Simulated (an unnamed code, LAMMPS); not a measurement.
**What do other settings change for glassy 65SiO2-29K2O-6TiO2 (mol %) (93 atoms)?**

Density of this cell: 2.52 g/cm³. The cell holds 93 atoms: 20 Si, 18 K, 2 Ti and 53 O. Its edges and angles: a = 11.331 Å, b = 11.331 Å, c = 11.331 Å, α = 90.0°, β = 90.0°, γ = 90.0°. 93 atoms (20 Si, 18 K, 2 Ti, 53 O) placed at random at 2.48 g/cm³, melted at 4000 K for 10 ps at fixed volume with the Morse and Coulomb pair potential with partial charges (Pedone, Malavasi, Menziani, Cormack and Segre, J. Phys. Chem. B 110, 11780 (2006)). Quenched from 4000 K to 300 K at 50 K/ps and fixed volume, held 10 ps at zero pressure.

Geometry: as built.

Reference run: Kohn-Sham DFT, PBE, PAW (set soft_2), plane waves (unnamed code), cutoff 420 eV, Γ point, fermi-dirac smearing of 0.025 eV.

* r.m.s. force component: 1.287 eV/Å
* pressure: 5.832 GPa
* gap (highest filled to lowest empty level): 1.456 eV
* SCF cycles: 11
* time: 22 s on 4 threads of Arm Neoverse V2, shared host

Q: Estimate how much each variant changes the results, and its time and memory.
- functional BLYP
- support functions low
- dispersion D4
- functional PBEsol
- functional RPBE
- cutoff 600 eV
- scf.algorithm = "direct_min"

Each row is set against the plane-wave reference (Kohn-Sham DFT, PBE, PAW (set soft_2), plane waves; r.m.s. force component 1.29 eV/Å). Energies are set beside the reference only for runs with its functional, potentials and electron count. The program adds a Pulay correction for the finite basis to its stress, so pressure follows the cutoff otherwise than in a code without one. Times are for 4 threads of Arm Neoverse V2, shared host. The reference's time includes ELF and grids, which some other runs skip.

```
                         run  Δ force, r.m.s. (meV/Å)  share of r.m.s. force (%)  Δ energy (meV/atom)  Δ pressure (GPa)  Δ gap (eV)  cycles     time  host memory (GiB)
                   reference                        -                          -                    -                 -           -      11     22 s                1.9
             functional BLYP                     41.0                       3.19                    -              1.37     -0.0369      12     21 s                1.9
       support functions low                    0.741                     0.0576                -4.31            0.0019     -6.0e-4      12  2.7 min                4.3
               dispersion D4                     15.6                       1.21                    -             -1.41           0      11     20 s                1.9
           functional PBEsol                     60.8                       4.72                    -             -2.57      0.0228      13     22 s                1.9
             functional RPBE                     64.5                       5.01                    -              2.90     -0.0193      11     21 s                1.9
               cutoff 600 eV                    0.459                     0.0357                -3.30             0.003      1.0e-4      11     31 s                3.0
scf.algorithm = "direct_min"                    0.012                     9.0e-4                    0                 0     -1.0e-4       9     84 s                2.2
```

Among the changes of functional, dispersion, potentials or spin set against this reference, functional RPBE moves the forces most, by 64 meV/Å r.m.s. (5.0 %). Among numerical settings the force difference runs from 0.012 meV/Å (scf.algorithm = "direct_min") to 0.74 meV/Å (support functions low). At 93 atoms the run with support functions low takes roughly 7.5 times the time of plane waves (whose run also made extra analyses, so the like-for-like ratio is larger), in 12 SCF cycles against 11. Differences between support functions and plane waves include what basis error the plane-wave run still has. 

[Logs are printed without paths, hosts, clocks, repeated set-up lines and the standing remarks that a program may print on its own settings, such as how far it seeks lower states.]

[Hosts, paths, dates, database ids (printed as entryN), source tags and the programs' standing remarks are cut or masked in the printed files.]
